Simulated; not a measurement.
# KCl (Fm-3m): V_Cl, q = −1, part 2 of 2

Wanted: the geometry of V_Cl at charge −1 in KCl (Fm-3m), and the states that it brings. We take a cell of 32 host atoms with 1 Cl taken out.

Plane-wave PAW DFT, PBE; relaxation and single points of a defect supercell at fixed charge in a uniform background.

So far: The starting structure; Relaxation, PBE.

## 3. Levels and charges at this geometry

Level of this step: plane-wave PAW DFT, PBE; single point of a charged defect supercell on the structure relaxed with PBE; PAW set soft_1.

This run also reports how far each state near the gap is spread.

File qm1.point/input.yaml:

```yaml
crystal:
  checkpoint: "../qm1.relax.run"
  host: checkpoint
total_charge: -1
basis:
  ecutwfc: 420
  xc_grid: 2
hamiltonian:
  xc: pbe
  pseudopotentials: { kind: paw, paw: { folder: soft_1 } }
kpoints:
  mp_grid: { grid: [1, 1, 1], shift: [0.25, 0.25, 0.25] }
scf:
  occupations: { method: fixed }
  max_iter: 80
output:
  forces: true
  eigenvalues: true
  charged_corrections:
    epsilon: 2.28
    static_epsilon: 5.56
    defect_position: [0.5, 0.5, 0.5]
  eigenstates: { localisation: true }
  populations: true
  band_densities: [{ bands: [v1, v1] }, { bands: [c1, c1] }]
  write_density: true
  write_potential: true
  volumetric_format: npy
  elf: true
checkpoint:
  read: "../qm1.relax.run"
  write: "../qm1.point.run"
  compress: false
  write_wavefunctions: false
  write_every: 100000
```

On the command line:

```sh
$ dft run input.yaml --threads 4 --pin off --max-ram 15073MiB --backend cpu --events-out ev --progress --plain --runs-dir out
```

Numbers of over 12 decimals in the logs are rounded to 6 here.

Output:

```text
[...]
crystal.checkpoint: the structure is that of <dir>, a `relax` run, at its step 4: its result, under pbe at a charge of -1 e; 31 atoms read, 0 with a starting moment; crystal.structure_sha256 for this input is
[...]
Crystal: 31 atoms, lattice volume = 1037.757 Å³
Basis set: ecut = 420 eV, 20377 PW (Γ), exchange–correlation on 150×150×150 points (8 copies of the dense FFT grid, shifted against one another)
Bands: 156, of which v1, the nominal top of the filled ones, is band 125 counted from 1 (124 counted from 0)
Symmetry: 1 space group operations
[...]
k-points: 1
[...]
SCF iter   1: F=—  HF=-40850.321366 eV  |F-HF|=—  |Δ(HF+E_count)|=         —  Δρ=1.25e-6  dr2=1.99e-8  ethr=2.52e-11  ⟨swp⟩=3.0  Hψ=387  notcnv=0
[...]
SCF iter   2: F=-40850.321366 eV  HF=-40850.321366 eV  |F-HF|=7.09e-9  |Δ(HF+E_count)|=   9.25e-9  Δρ=7.15e-7  dr2=7.07e-9  ethr=7.96e-12  ⟨swp⟩=8.0  Hψ=801  notcnv=0
SCF 1 converged in 2 iterations: F = -40850.321366 eV  dr2 = 7.07e-9
[...]
SCF converged after 2 iterations
Free energy (F): -40850.321366 eV
[...]
Internal energy: -40850.321366 eV  (E = F + TS)
E sigma→0 (E₀):  -40850.321366 eV
Fermi energy:    5.307358 eV
[...]
--- Forces (eV/Å), atoms counted from 1 ---
  atom   1  K     -0.00014284    -0.00005316     0.00000365
  atom   2  K     -0.00005141     0.00010212     0.00022487
  [... 3 atoms left out ...]
  atom   6  K      0.00014423     0.00015791    -0.00098180
  atom   7  K      0.00034109    -0.00076682    -0.00021964
  [... 2 atoms left out ...]
  atom  10  K     -0.00034491    -0.00005498    -0.00008485
  [... 1 atom left out ...]
  atom  12  K      0.00037759     0.00002226     0.00008935
  [... 2 atoms left out ...]
  atom  15  K      0.00014684     0.00039013     0.00005543
  atom  16  K      0.00027859    -0.00011577     0.00023460
  [... 3 atoms left out ...]
  atom  20  Cl    -0.00038337     0.00029412    -0.00001889
  [... 5 atoms left out ...]
  atom  26  Cl     0.00025100    -0.00029933    -0.00001467
  [... 2 atoms left out ...]
  atom  29  Cl     0.00001484     0.00008361     0.00009312
  [... 1 atom left out ...]
  atom  31  Cl    -0.00004074     0.00026510    -0.00045558
  max |Σ_I F_I| component: 2.85e-5 eV/Å
--- Charged-cell corrections in eV (Makov–Payne, q = -1.000 e, ε = 2.280 of the electrons, 5.560 with the ions) ---
[...]
E_corr1          = +0.900924  (monopole, q²α_M/2εL)
  F Makov-Payne    = n/a  (the rows are of the electrons' constant alone; dft place-levels tells what screens the charge)
[...]
--- Band table (eV) ---
[...]
--- Löwdin populations: 31 sites ---
  site symbol       q [e]
     0      K      8.2438
     1      K      8.2469
  [... 3 atoms left out ...]
     5      K      8.4520
     6      K      8.4517
  [... 2 atoms left out ...]
     9      K      8.4517
  [... 1 atom left out ...]
    11      K      8.4517
  [... 2 atoms left out ...]
    14      K      8.4518
    15      K      8.4515
  [... 3 atoms left out ...]
    19     Cl      7.7188
  [... 5 atoms left out ...]
    25     Cl      7.7188
  [... 2 atoms left out ...]
    28     Cl      7.7188
  [... 1 atom left out ...]
    30     Cl      7.7188
  spilling = 0.004204 (of n_electrons = 250.000000)
--- Band densities, each state counted as filled ---
  window                                       electrons  max residual (eV)  cut levels
  bands: [v1, v1]                               2.000000             2.3e-9           0
  bands: [c1, c1]                               2.000000             1.6e-4           1
```

Wall time 6.8 s (4 threads of Arm Neoverse V1, shared host); peak memory 1.2 GiB.

States next to the filling edge at the first k-point, on the run's own zero (eigenstates.tsv). The participation number counts the atoms that a state is spread over, of 31; bands count from 0.

```
spin  band  energy (eV)  occupation  participation  largest share on  share
both   119        0.187        2.00           12.9              Cl25   0.16
both   120        0.187        2.00           12.4              Cl17   0.16
both   121        0.187        2.00           13.3              Cl25   0.13
both   122        0.209        2.00           10.5              Cl25   0.24
both   123        0.209        2.00           10.4              Cl19   0.18
both   124        5.307        2.00            9.1                K6   0.13
both   125        6.413        0.00           24.7               K10   0.07
both   126        6.413        0.00           24.8                K7   0.07
both   127        6.413        0.00           24.8                K6   0.07
both   128        7.346        0.00           28.3               K11   0.05
both   129        7.357        0.00           21.8               K12   0.08
```

Under PBE at one point at (¼, ¼, ¼), the highest filled state is spread over 9 of 31 atoms, and the lowest empty one, 1.11 eV above it, is spread over 25 of 31 atoms.

Valence electrons by atom (Löwdin), nearest atoms first, with the excess over far atoms of the same element, which can also hold differences between inequivalent host sites (the log counts sites from 0):

```
atom  distance from the centre (Å)  electrons  excess
 K15                          3.08      8.452   0.206
 K16                          3.09      8.451   0.206
 K12                          3.09      8.452   0.206
 K10                          3.09      8.452   0.206
  K6                          3.09      8.452   0.206
  K7                          3.10      8.452   0.206
Cl20                          4.58      7.719   0.000
Cl31                          4.58      7.719   0.000
```

Smooth density of the highest filled band in the ac plane at fractional y = 0.500, through the centre, with atoms of K and Cl within 0.45 Å of it.

Ten steps, logarithmic in the rise over the least value, from '_' (0.00 × 1e-2 Å⁻³) to '@' (4.18 × 1e-2 Å⁻³), each cell a mean:
```
::__________________________..::::______________________--==++
::__________......____________..____..............______::====
________......::....________....::::::::......::::::..____....
______....::----::________..::----------::::..::====--::______
____....::--====::--::__..----==========::..::--**++==::..____
____....::------++**--__--==++++******++::++##++++==--::..____
____........--++**++..--==****########**::##@@%%==__......____
__________..--====..--++**####%%%%%%%%##++==****::..::......__
______________..::==++**##%%%%@@@@@@@@%%##**====----::::....__
__________..::--==**##%%%%@@@@@@@@@@@@@@%%%%##**++==--::..____
....____..::--==**####%%@@@@@@@@@@@@@@@@@@%%##**++==--::..____
::::....::--==++**##%%@@@@@@@@@@@@@@@@@@%%%%##**++==--::....::
::..__..::==++**##%%%%@@@@@@@@@@@@@@@@@@%%####**==--::..__..::
____..::::==++**####%%@@@@@@@@@@@@@@@@%%%%##**++--::....______
____....::--==++**##%%%%@@@@@@@@@@@@%%%%##**==--..____________
____....::::::::--==++##%%%%@@%%%%%%##**++--....::..__________
____....::..::**%%##--++##%%%%%%####**++--..==++++::__________
____....::::::**%%%%====****##****++==--..==**++--::::......__
____..::--==**++==++..==++++++++++==--....++++--====--::..____
______..--++++==....::--========----..____::..--==--::....____
________::------::..::::::----::::....______..::::::....______
..::..____......................____________..........________
==++==..____________....______....____________..____________..
--==--..____________________..::::..____________________..::..
```
Columns run along a (11.0 Å), rows up along c (11.0 Å). Atoms in or near the plane, at fractional coordinates: K at (0.00, 0.50), K at (0.26, 0.26), K at (0.50, 0.00), K at (0.74, 0.74), Cl at (0.00, 0.00), Cl at (0.24, 0.75), Cl at (0.75, 0.24).

Smooth density of the lowest empty band in the ac plane at fractional y = 0.500, through the centre, with atoms of K and Cl within 0.45 Å of it.

Ten steps, logarithmic in the rise over the least value, from '_' (0.15 × 1e-3 Å⁻³) to '@' (7.83 × 1e-3 Å⁻³), each cell a mean:
```
@@@@**--**##########****--++%%%%##++++**############**====%%%%
##++--++**######******++--::======**################**++..++##
====++**********++++==++++++**########################**++----
****####**++==++**++----**####%%%%%%%%####****++****######****
######**++==**%%@@%%++--**##%%%%%%%%%%##**==**##++==**########
######**==**%%%%@@@@++==##%%%%%%%%%%%%##++**@@@@%%****########
####**++==##@@@@@@%%--**##%%%%@@@@%%%%##==**%%@@@@++**########
##****++--++####**==**##%%%%@@@@%%%%%%##++--++**==++##########
****++++==----==++**##%%%%%%%%%%%%%%%%####******##############
--::--++****######%%%%%%%%%%############%%%%%%%%%%%%%%####**++
%%##--++####%%%%%%%%%%%%%%##**++==++**##%%%%%%%%%%%%%%####++++
@@##==**##%%%%%%@@@@%%%%##**==__..==**##%%@@@@@@%%%%%%##**++%%
%%**++##%%%%%%%%@@@@%%%%##++--::==**##%%%%@@@@%%%%%%%%##==**@@
++==**##%%%%%%%%%%%%%%%%##**++++**##%%%%%%%%%%%%%%####**--==**
++**########%%%%%%%%%%##########%%%%%%%%%%%%####**++++++======
############**++++++**##%%%%%%%%%%%%%%%%##**======--::==++****
##########++++%%%%**--**%%%%%%@@@@%%%%##**==##%%@@%%====****##
########**==%%@@@@%%--**%%%%@@@@@@%%%%**--##@@@@@@%%++++**####
##########++**%%@@##==##%%%%%%%%%%%%##++--%%@@@@%%**==++**####
##########**==++++==**##%%%%%%%%%%####++::**%%%%**--++**######
++++****######******######%%%%%%####**++----====++************
==--::++**####################**++====++++++******####**++==--
@@##++::++##############**++==++****::==****########**++--**%%
@@@@##--++############**++==%%%%@@##--++**##########**====%%@@
```
Columns run along a (11.0 Å), rows up along c (11.0 Å). Atoms in or near the plane, at fractional coordinates: K at (0.00, 0.50), K at (0.26, 0.26), K at (0.50, 0.00), K at (0.74, 0.74), Cl at (0.00, 0.00), Cl at (0.24, 0.75), Cl at (0.75, 0.24).

Valence density in the ac plane at fractional y = 0.500, through the centre, with atoms of K and Cl within 0.45 Å of it. It is the smooth field of the valence electrons, not physical close to the nuclei.

Ten even steps from '0' (0.0 e/Å³) to '9' (4.2 e/Å³), each cell a mean:
```
3310000000000379730000000000133
2100000000000133100000000000122
0000000000000000000000000000000
0000000111000000000000000000000
0000002333100000000000244200000
0000023223100000000003898300000
0000023332000000000015996100000
0000012210000000000013431000000
0000000000000000000000000000000
1100000000000000000000000000000
6520000000000000000000000000013
9830000000000000000000000000148
8510000000000000000000000000158
2100000000000000000000000000023
0000000000000000000000000000000
0000000011000000000000001100000
0000001576200000000000233210000
0000015998200000000002323310000
0000015874100000000013323200000
0000002220000000000002322000000
0000000000000000000000000000000
1100000000000000100000000000000
3320000000000025631000000000012
2320000000000269951000000000133
```
Columns run along a (11.0 Å), rows up along c (11.0 Å). Atoms in or near the plane, at fractional coordinates: K at (0.00, 0.50), K at (0.26, 0.26), K at (0.50, 0.00), K at (0.74, 0.74), Cl at (0.00, 0.00), Cl at (0.24, 0.75), Cl at (0.75, 0.24).

## 4. A series in k-mesh

File qm1.s0/input.yaml:

```yaml
crystal:
  checkpoint: "../qm1.relax.run"
  host: checkpoint
total_charge: -1
basis:
  ecutwfc: 420
  xc_grid: 2
hamiltonian:
  xc: pbe
  pseudopotentials: { kind: paw, paw: { folder: soft_1 } }
kpoints:
  mp_grid: { grid: [1, 1, 1] }
scf:
  occupations: { method: fermi_dirac, width: 0.01 }
  max_iter: 80
output:
  forces: true
  eigenvalues: true
  charged_corrections:
    epsilon: 2.28
    static_epsilon: 5.56
    defect_position: [0.5, 0.5, 0.5]
checkpoint:
  read: "../qm1.relax.run"
  write: "../qm1.s0.run"
  compress: false
  write_wavefunctions: false
  write_every: 100000
```

Single points on the same structure, on Arm Neoverse V1, shared host:

```
          setting  threads  energy less the last (eV)  largest force (eV/Å)  SCF cycles   time  peak memory (GiB)
      1x1x1 Gamma        4                    -0.3759                 0.146           8  5.3 s               0.87
1x1x1 zone corner        4                     0.2827                 0.017           6  4.4 s                1.1
      2x2x2 Gamma        4                     0.0170                 0.041           7   30 s                3.3
    2x2x2 shifted        4                    -0.0075                 0.056           7   38 s                2.9
      3x3x3 Gamma        4                     0.0000                 0.052           7  2 min                3.8
```

From the caveats of place-levels on the PBE run of this state at one point at (¼, ¼, ¼), each cut to its opening words:

- charge −1: a band-filling correction moves a carrier to the host's band edge, which changes its energy by -0.157 eV
- charge −1: its alignment with the host at atomic sites is doubtful: the mean over the far sites moves by -0.1957 eV from their farther parts to their nearer, more than [...]

## 5. Summary of results

```json
{"charge": "−1", "total moment": "none, the run has no spin polarisation", "energy gained in the first finished relaxation of this state as set up": "0.27 eV, from the randomly displaced start", "largest displacement from the ideal sites": "0.10 Å", "atoms nearest to the centre": "K 3.08, K 3.09, K 3.09, K 3.09, K 3.09, K 3.10 Å", "highest filled state at the first k-point": "spread over 9 of 31 atoms", "lowest empty state at the first k-point": "1.11 eV above it, spread over 25 of 31 atoms"}
```

**Reading.** At charge −1 the cell relaxes by 0.27 eV from its start (a figure that depends in part on that start) in its first finished relaxation; after the last one (PBE) atoms stand up to 0.10 Å from the ideal sites; at the first k-point the highest filled state is spread over 9 of 31 atoms and the lowest empty one lies 1.11 eV above it. place-levels (PBE) holds charge −1 at 0 μB, and puts (0/−1) at 5.18 eV (with band filling) above the valence top, with a gap of 5.05 eV. The energy fell by 0.266 eV from the randomly displaced start; against the sites as typed, K6 ends farthest off, by 0.10 Å, once the mean shift is taken out. Against a neutral run at the same places, place-levels reads the difference in charge as narrow (1.40 Å where it is widest against the cell, wide from 1.56 Å); the carrier so read can be that of either run. Under PBE at one point at (¼, ¼, ¼), the place-levels run that reads this state adds a band-filling term of -0.16 eV, which it does where it finds carriers beyond a band edge of the host. Keep in mind: one k-point off the zone centre stands for the whole zone; PBE makes the gap too small and tends to spread out bound carriers.

[Logs are printed without paths, hosts, clocks, repeated set-up lines and the standing remarks that a program may print on its own settings, such as how far it seeks lower states.]

[Hosts, paths, dates, database ids (printed as entryN), source tags and the programs' standing remarks are cut or masked in the printed files.]

[A defect's name tells the site on which it was built; relaxed atoms can leave that site.]

[For some hosts the program warned that the k-mesh of the response run may be too coarse for force constants and the static dielectric constant; such warnings are not shown here.]
